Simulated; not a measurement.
# Electron–phonon scattering in BaSi2 (P-3m1), part 2 of 4

Wanted: the electron–phonon coupling λ, α²F(ω) and the phonon-limited resistivity of BaSi2 (P-3m1), on meshes from cheap to dear.

DFT PBEsol, scalar-relativistic, plane waves, PAW.

So far. Step 2 (Relaxing cell and atoms): The largest force is now 8.4e-4 eV/Å and the largest stress component 0.021 GPa. Step 3 (Tight relaxation): The largest force is now 1.3e-4 eV/Å and the largest stress component 0.0020 GPa, small enough for phonons. The relaxed cell has a = 4.030, c = 5.229 Å (conventional setting).

## 4. Phonons: q 1×1×1, k 5×5×3

The zone-centre modes are the cheapest first test of the structure; they say nothing on other wavevectors.

input.yaml reads:

```yaml
crystal:
  lattice:
    - [4.0299210501, 0.0, 0.0]
    - [-2.014960525, 3.4900140046, 0.0]
    - [0.0, 0.0, 5.2285482099]
  atoms:
    - { symbol: Ba, position: [0.0, 0.0, 0.0] }
    - { symbol: Si, position: [0.3333333333, 0.6666666667, 0.4372452225] }
    - { symbol: Si, position: [0.6666666667, 0.3333333333, 0.5627547775] }
kpoints:
  mp_grid: { grid: [5, 5, 3] }
hamiltonian:
  xc: pbesol
scf:
  occupations: { method: methfessel_paxton, width: 0.2 }
output:
  eigenvalues: true
phonons:
  method: dfpt
  qmesh: [1, 1, 1]
  temperatures: { t_max: 1000, t_step: 50 }
  qpath:
    path:
      - [[0.0, 0.0, 0.0], [0.5, 0.0, 0.0], [0.33333333, 0.33333333, 0.0], [0.0, 0.0, 0.0], [0.0, 0.0, 0.5], [0.5, 0.0, 0.5], [0.33333333, 0.33333333, 0.5], [0.0, 0.0, 0.5]]
      - [[0.5, 0.0, 0.5], [0.5, 0.0, 0.0]]
      - [[0.33333333, 0.33333333, 0.5], [0.33333333, 0.33333333, 0.0]]
    npoints: 10
```

On the command line:

```sh
$ dft run input.yaml --threads 8 --pin off --max-ram 16384MiB --backend cpu --events-out ev --progress --plain --runs-dir out
```

Numbers of over 12 decimals in the logs are rounded to 6 here.

What it wrote:

```text
[...]
Crystal: 3 atoms, lattice volume = 73.537 Å³
Basis set: ecut = 420 eV, 1421 PW (Γ), exchange–correlation on 54×54×72 points (8 copies of the dense FFT grid, shifted against one another)
Bands: 13, of which v1, the nominal top of the filled ones, is band 9 counted from 1 (8 counted from 0)
Symmetry: 12 space group operations
k-points: 24 of 75 (irreducible under 2 space group operations, time reversal used)
[...]
SCF iter   1: F=—  HF=-7106.922367 eV  |F-HF|=—  |Δ(HF+E_count)|=         —  Δρ=3.57e-3  dr2=1.64e-2  ethr=1.77e-3  ⟨swp⟩=6.0  Hψ=2061  notcnv=0
[...]
SCF iter   8: F=-7106.917445 eV  HF=-7106.917445 eV  |F-HF|=1.82e-12  |Δ(HF+E_count)|=  5.46e-12  S|Δr|=    0.00e0  Δρ=6.95e-8  dr2=1.55e-12  ethr=1.00e-12  ⟨swp⟩=6.1  Hψ=1499  notcnv=0
SCF 1 converged in 8 iterations: F = -7106.917445 eV  dr2 = 1.55e-12
[...]
phonons: the bands overlap, so this run is a metal and interpolates without the dipole-dipole term. If the crystal is really an insulator or semiconductor, its LO-TO splitting is missing
DFPT response loops at Γ: preconditioner auto → Kerker (q_TF=auto, 2.158 Å⁻¹) (partly filled bands, converged f_vac=0.000); β = 1.00, the filter's whole step (`scf.mixing.beta` (0.50) is not read by the response loops under this deck's `scf.mixing.preconditioner`; to damp them name `kerker` or `kerker_dos`, under which they read `scf.mixing.beta`, and type it under 1.00, their step now; both keys bind the ground state too); Broyden in place of MSR1
SCF converged after 8 iterations
Stability not checked: this state was not tested for a lower state beside it, because cold or Methfessel-Paxton smearing, or corrected tetrahedra, fill the levels in a way that the test cannot read (fill_not_monotonic; see scf.lower_state_search)
Free energy (F): -7106.917445 eV
[...]
Internal energy: -7106.913553 eV  (E = F + TS)
E sigma→0 (E₀):  -7106.916472 eV
Entropy (-TS):   -0.003892 eV (-1.297 meV/atom)
Fermi energy:    9.131101 eV
Step filling:    the computed levels leave a gap of 0.0000 eV = 0.0 smearing widths at the electron count; against every level under it full and every level over it empty, smearing changes F+E_penalty+E_count by -3.177 meV and its σ→0 estimate by -2.204 meV
[...]
--- Band table (eV; the first three rows and the last of 24) ---
  k-point 0: bands = [... 5 lower, 6.2425, 7.2288, 7.2288, 7.8817, 9.3730, 11.0597, 11.0597, 12.5156]
  k-point 1: bands = [... 5 lower, 4.7426, 7.3945, 7.3945, 9.2873, 9.7288, 10.1034, 10.1034, 11.5384]
  k-point 2: bands = [... 5 lower, 4.6584, 6.4272, 6.8322, 8.4975, 9.7545, 11.2261, 11.5133, 11.8083]
  k-point 23: bands = [... 5 lower, 2.9933, 5.4081, 6.5134, 8.2301, 10.7380, 11.2405, 11.6447, 12.4355]
--- Phonons (Γ-DFPT): 4 representative perturbations + reference, on 24 of 75 k-points (Σ response iterations 12) ---
  k mesh reduced under 2 symmetry operations, with k and −k counted as one. Each operation leaves every solved perturbation unchanged. A smaller set is not used because it would not reduce the number of displacements times k-points to solve
  ASR residual: 5.505e-5 → 0.000e0 eV/Å²; symmetrization residual: 1.767e-6 eV/Å²
  ASR residual per site (eV/Å²): 5.50e-5 4.45e-5 4.45e-5
  Γ frequencies (cm⁻¹): 0.00 0.00 0.00 145.35 145.35 175.21 231.67 394.93 394.93
--- Phonons (arbitrary-q DFPT): 1 irreducible q on the 1×1×1 mesh ---
  q = [0.0000, 0.0000, 0.0000] (star 1, of the zone-centre solve; hermiticity 3.78e-7, symmetrization 6.06e-8): -0.00 0.00 0.00 145.35 145.35 175.21 231.67 394.93 394.93
  sum rule: each row above includes the acoustic sum rule's correction from the zone centre's row sums; it moved no ω² by more than (0.66 cm⁻¹)²
  mesh force constants: q→R imaginary residual 0.00e0; ASR residual 5.505e-5 → 0.000e0 eV/Å²; symmetrization residual 8.882e-15 eV/Å²
  interpolated dispersion: 93 rows × 9 modes
  density of states and harmonic sums: on the 18×18×12 q-mesh, interpolated from the force constants of a 1×1×1 supercell (no non-analytic term)
  largest difference from the sums on the solved wave vectors: F 5.38e-1 eV, S 7.96e-4 and C_V 2.58e-4 eV/K
  zero-point energy: 0.108680 eV/cell   skipped modes (ω ≤ 0): 3   left out of the sums: 8.57e-5 of the cell's modes: C_V's classical limit lies that fraction below 3 k_B per atom; for a crystal, a wire or a layer, F and S can be off by more, and a phonons.interpolated_qmesh denser along its periods is the remedy for the sampling
```

Elapsed: 2.7 s, on 8 threads of Intel Xeon Platinum 8488C (Sapphire Rapids), shared host; peak memory 0.53 GiB.

Reading the cycles: dr2 is the Hartree energy of the density residual (eV), the measure of convergence; HF is the Harris–Foulkes estimate of the energy, which meets the free energy F at convergence.

The optical modes at the zone centre lie at 145, 175, 232 and 395 cm⁻¹.

## 5. Resistivity: q 1×1×1, k 5×5×3, scattering 8×8×8

A first run on coarse meshes.

Edit input.yaml of step 4 so:

```diff
@@ -27 +27,6 @@
     npoints: 10
+  electrical_resistivity:
+    mesh: [8, 8, 8]
+    temperatures: [20.0, 50.0, 80.0, 100.0, 150.0, 200.0, 273.0, 300.0, 400.0, 500.0, 600.0, 800.0]
+  superconductivity: { mesh: [8, 8, 8], eliashberg_equations: false }
+  electron_occupations: "off"
```

What it wrote:

```text
[...]
Crystal: 3 atoms, lattice volume = 73.537 Å³
Basis set: ecut = 420 eV, 1421 PW (Γ), exchange–correlation on 54×54×72 points (8 copies of the dense FFT grid, shifted against one another)
Bands: 13, of which v1, the nominal top of the filled ones, is band 9 counted from 1 (8 counted from 0)
Symmetry: 12 space group operations
k-points: 24 of 75 (irreducible under 2 space group operations, time reversal used)
[...]
SCF iter   1: F=—  HF=-7106.922367 eV  |F-HF|=—  |Δ(HF+E_count)|=         —  Δρ=3.57e-3  dr2=1.64e-2  ethr=1.77e-3  ⟨swp⟩=6.0  Hψ=2061  notcnv=0
[...]
SCF iter   8: F=-7106.917445 eV  HF=-7106.917445 eV  |F-HF|=1.82e-12  |Δ(HF+E_count)|=  5.46e-12  S|Δr|=    0.00e0  Δρ=6.95e-8  dr2=1.55e-12  ethr=1.00e-12  ⟨swp⟩=6.1  Hψ=1499  notcnv=0
SCF 1 converged in 8 iterations: F = -7106.917445 eV  dr2 = 1.55e-12
[...]
k-points: 12 of 75
SCF iter   1: F=—  HF=-7106.922398 eV  |F-HF|=—  |Δ(HF+E_count)|=         —  Δρ=3.57e-3  dr2=1.64e-2  ethr=1.77e-3  ⟨swp⟩=6.0  Hψ=1028  notcnv=0
[...]
SCF iter   8: F=-7106.917445 eV  HF=-7106.917445 eV  |F-HF|=2.73e-12  |Δ(HF+E_count)|=  9.09e-13  S|Δr|=    0.00e0  Δρ=6.72e-8  dr2=1.50e-12  ethr=1.00e-12  ⟨swp⟩=3.0  Hψ=371  notcnv=0
SCF 2 converged in 8 iterations: F = -7106.917445 eV  dr2 = 1.50e-12
NSCF: frozen V_eff on 65 k-points
SCF converged after 8 iterations
[...]
Free energy (F): -7106.917445 eV
[...]
Internal energy: -7106.913553 eV  (E = F + TS)
E sigma→0 (E₀):  -7106.916472 eV
Entropy (-TS):   -0.003892 eV (-1.297 meV/atom)
Fermi energy:    9.131101 eV
[...]
--- Band table (eV; the first three rows and the last of 24) ---
  k-point 0: bands = [... 5 lower, 6.2425, 7.2288, 7.2288, 7.8817, 9.3730, 11.0597, 11.0597, 12.5156]
  k-point 1: bands = [... 5 lower, 4.7426, 7.3945, 7.3945, 9.2873, 9.7288, 10.1034, 10.1034, 11.5384]
  k-point 2: bands = [... 5 lower, 4.6584, 6.4272, 6.8322, 8.4975, 9.7545, 11.2261, 11.5133, 11.8083]
  k-point 23: bands = [... 5 lower, 2.9933, 5.4081, 6.5134, 8.2301, 10.7380, 11.2405, 11.6447, 12.4355]
[...]
ASR residual: 5.391e-5 → 0.000e0 eV/Å²; symmetrization residual: 1.232e-6 eV/Å²
  ASR residual per site (eV/Å²): 5.39e-5 4.39e-5 4.39e-5
  Γ frequencies (cm⁻¹): 0.00 0.00 0.00 145.35 145.35 175.21 231.67 394.93 394.93
--- Phonons (arbitrary-q DFPT): 1 irreducible q on the 1×1×1 mesh ---
[...]
interpolated dispersion: 93 rows × 9 modes
[...]
--- Electrical resistivity: potentials and phonons of a 1×1×1 supercell ---
  scattering by harmonic phonons alone, with no dipole-dipole term; scattering by other electrons, impurities, surfaces and spin disorder is left out, and so is spin–orbit coupling
  the resistivity is that of a variational response, whose dependence on the energy is improved iteratively
  at the Fermi level of each mesh (of a tensor a third of its trace):
           mesh   spin    states/(eV spin)  plasma energy (eV)         λ      λ_tr    ħω_log (meV)
          8×8×8                     0.4125              3.7422    0.3150    0.3100          19.216
          4×4×4                    10.4893              2.3730    2.8106    7.9536          37.011
  resistivity on the deck's mesh, µΩ·cm:
     T (K)       trace/3  mesh converged            xx            yy            zz    lowest order   relaxation time
     20.00     5.5544e-2              no     4.6336e-2     4.6336e-2     7.3959e-2       9.9180e-2         6.4621e-2
     50.00      1.2477e0              no     9.8117e-1     9.8117e-1      1.7808e0        1.4789e0          1.2627e0
     80.00      3.6891e0              no      2.9102e0      2.9102e0      5.2471e0        4.1138e0          3.7086e0
    100.00      5.7489e0              no      4.5457e0      4.5457e0      8.1551e0        6.2579e0          5.7941e0
    150.00      1.1363e1              no      9.0154e0      9.0154e0      1.6057e1        1.1960e1          1.1496e1
    200.00      1.6942e1              no      1.3465e1      1.3465e1      2.3894e1        1.7584e1          1.7162e1
    273.00      2.4729e1              no      1.9650e1      1.9650e1      3.4887e1        2.5436e1          2.5069e1
    300.00      2.7606e1              no      2.1929e1      2.1929e1      3.8959e1        2.8254e1          2.7988e1
    400.00      3.7671e1              no      2.9840e1      2.9840e1      5.3332e1        3.8445e1          3.8213e1
    500.00      4.7569e1              no      3.7556e1      3.7556e1      6.7593e1        4.8431e1          4.8269e1
    600.00      5.7319e1              no      4.5118e1      4.5118e1      8.1720e1        5.8327e1          5.8190e1
    800.00      7.6886e1              no      6.0173e1      6.0173e1      1.1031e2        7.8171e1          7.8113e1
  mean free path at 20 K (of a tensor a third of its trace): 5910 nm by what each carries, 4804 by the Fermi surface alone
[...]
the resistivity times a path that all electrons share, by the Fermi surface of the deck's mesh alone (a third of the trace): 2.592e-15 Ω·m²
  not converged in the mesh (λ; λ_tr; the resistivity at 20 K by 164.08 %; the resistivity at 50 K by 382.74 %; the resistivity at 80 K by 388.04 %; the resistivity at 100 K by 407.03 %; the resistivity at 150 K by 410.65 %; the resistivity at 200 K by 383.39 %; the resistivity at 273 K by 354.33 %; the resistivity at 300 K by 366.48 %; the resistivity at 400 K by 341.81 %; the resistivity at 500 K by 336.65 %; the r [...]
  vibrations of 1 cell: unjudged by the run; compare a larger repeat
  the changes of the potential over all sites missed a rigid shift's by 0.00 % (the site terms' by 0.00 %)
  between the force constants' wavevectors the phonons are obtained by Fourier interpolation alone: phonons.electron_occupations is off
--- Superconductivity: potentials and phonons of a 1×1×1 supercell ---
  pairing by harmonic phonons, in the closed forms alone; spin fluctuations are left out, and so is spin–orbit coupling
           mesh         λ    ħω_log (meV)  μ* declared at (meV)
          8×8×8    0.3150          19.216               25.009
          4×4×4    2.8106          37.011               41.796
  λ by the species' shares of the modes' patterns: Ba 0.1037, Si 0.2113
  transition temperature on the deck's mesh (K), isotropic and anisotropic, restricted to the Fermi surface (FSR) and over the full bandwidth (FBW), and the last with the density of states resolved in a narrower window:
        μ*   McMillan   Allen–Dynes      iso. FSR      iso. FBW    aniso. FSR    aniso. FBW  narrow window
      0.08      0.364         0.369             -             -             -             -              -
      0.10      0.170         0.172             -             -             -             -              -
      0.12      0.064         0.065             -             -             -             -              -
      0.13      0.035         0.036             -             -             -             -              -
      0.14      0.018         0.018             -             -             -             -              -
      0.16      0.003         0.003             -             -             -             -              -
      0.20      0.000         0.000             -             -             -             -              -
  not judged without the Eliashberg equations: between neighbouring meshes, the two finest first, λ moves by 792.37 %
  vibrations of 1 cell: unjudged by the run; compare a larger repeat
[...]
```

The job ended after 14 s (8 threads; peak memory 0.85 GiB; 79 s of CPU time).

Numbers from this step:

```
resistivity at 300 K                 : 27.61 μΩ cm, mean of the axes
coupling constant λ                  : 0.315
density of states at the Fermi level : 0.4125 states/eV a spin and cell
log mean phonon energy ħω_log        : 19.22 meV
transport coupling constant λ_tr     : 0.2968, 0.2968, 0.3363 (xx, yy, zz)
Drude plasma energy                  : 3.992, 3.992, 3.184 eV (xx, yy, zz)
resistivity times mean free path     : 24.2, 24.2, 29.35 × 10⁻¹⁶ Ω m² (xx, yy, zz)
second-moment phonon energy ħω₂      : 25.01 meV
```

Resistivity, by row:

```tsv
T (K)	ρ_xx (μΩ cm)	ρ_yy	ρ_zz	ρ by Ziman's lowest order, mean	ρ by relaxation times, mean	within 2 % of the coarser mesh
20	0.04634	0.04634	0.07396	0.09918	0.06462	no
50	0.9812	0.9812	1.781	1.479	1.263	no
80	2.91	2.91	5.247	4.114	3.709	no
100	4.546	4.546	8.155	6.258	5.794	no
150	9.015	9.015	16.06	11.96	11.5	no
200	13.47	13.47	23.89	17.58	17.16	no
273	19.65	19.65	34.89	25.44	25.07	no
300	21.93	21.93	38.96	28.25	27.99	no
400	29.84	29.84	53.33	38.44	38.21	no
500	37.56	37.56	67.59	48.43	48.27	no
600	45.12	45.12	81.72	58.33	58.19	no
800	60.17	60.17	110.3	78.17	78.11	no
```

By its own test the run is not converged in the mesh. λ = 0.315 and 27.6 μΩ cm at 300 K. The run's own test puts 366 % between its two finest meshes on the component of the resistivity at 300 K that moves most, so it is not converged. By the run's own test λ moves by 792 % between its two finest scattering meshes. The zone centre is the only q point.

(Continued in part 3 of 4.)

[Logs are printed without paths, hosts, clocks, repeated set-up lines and the standing remarks that a program may print on its own settings, such as how far it seeks lower states.]

[Hosts, paths, dates, database ids (printed as entryN), source tags and the programs' standing remarks are cut or masked in the printed files.]
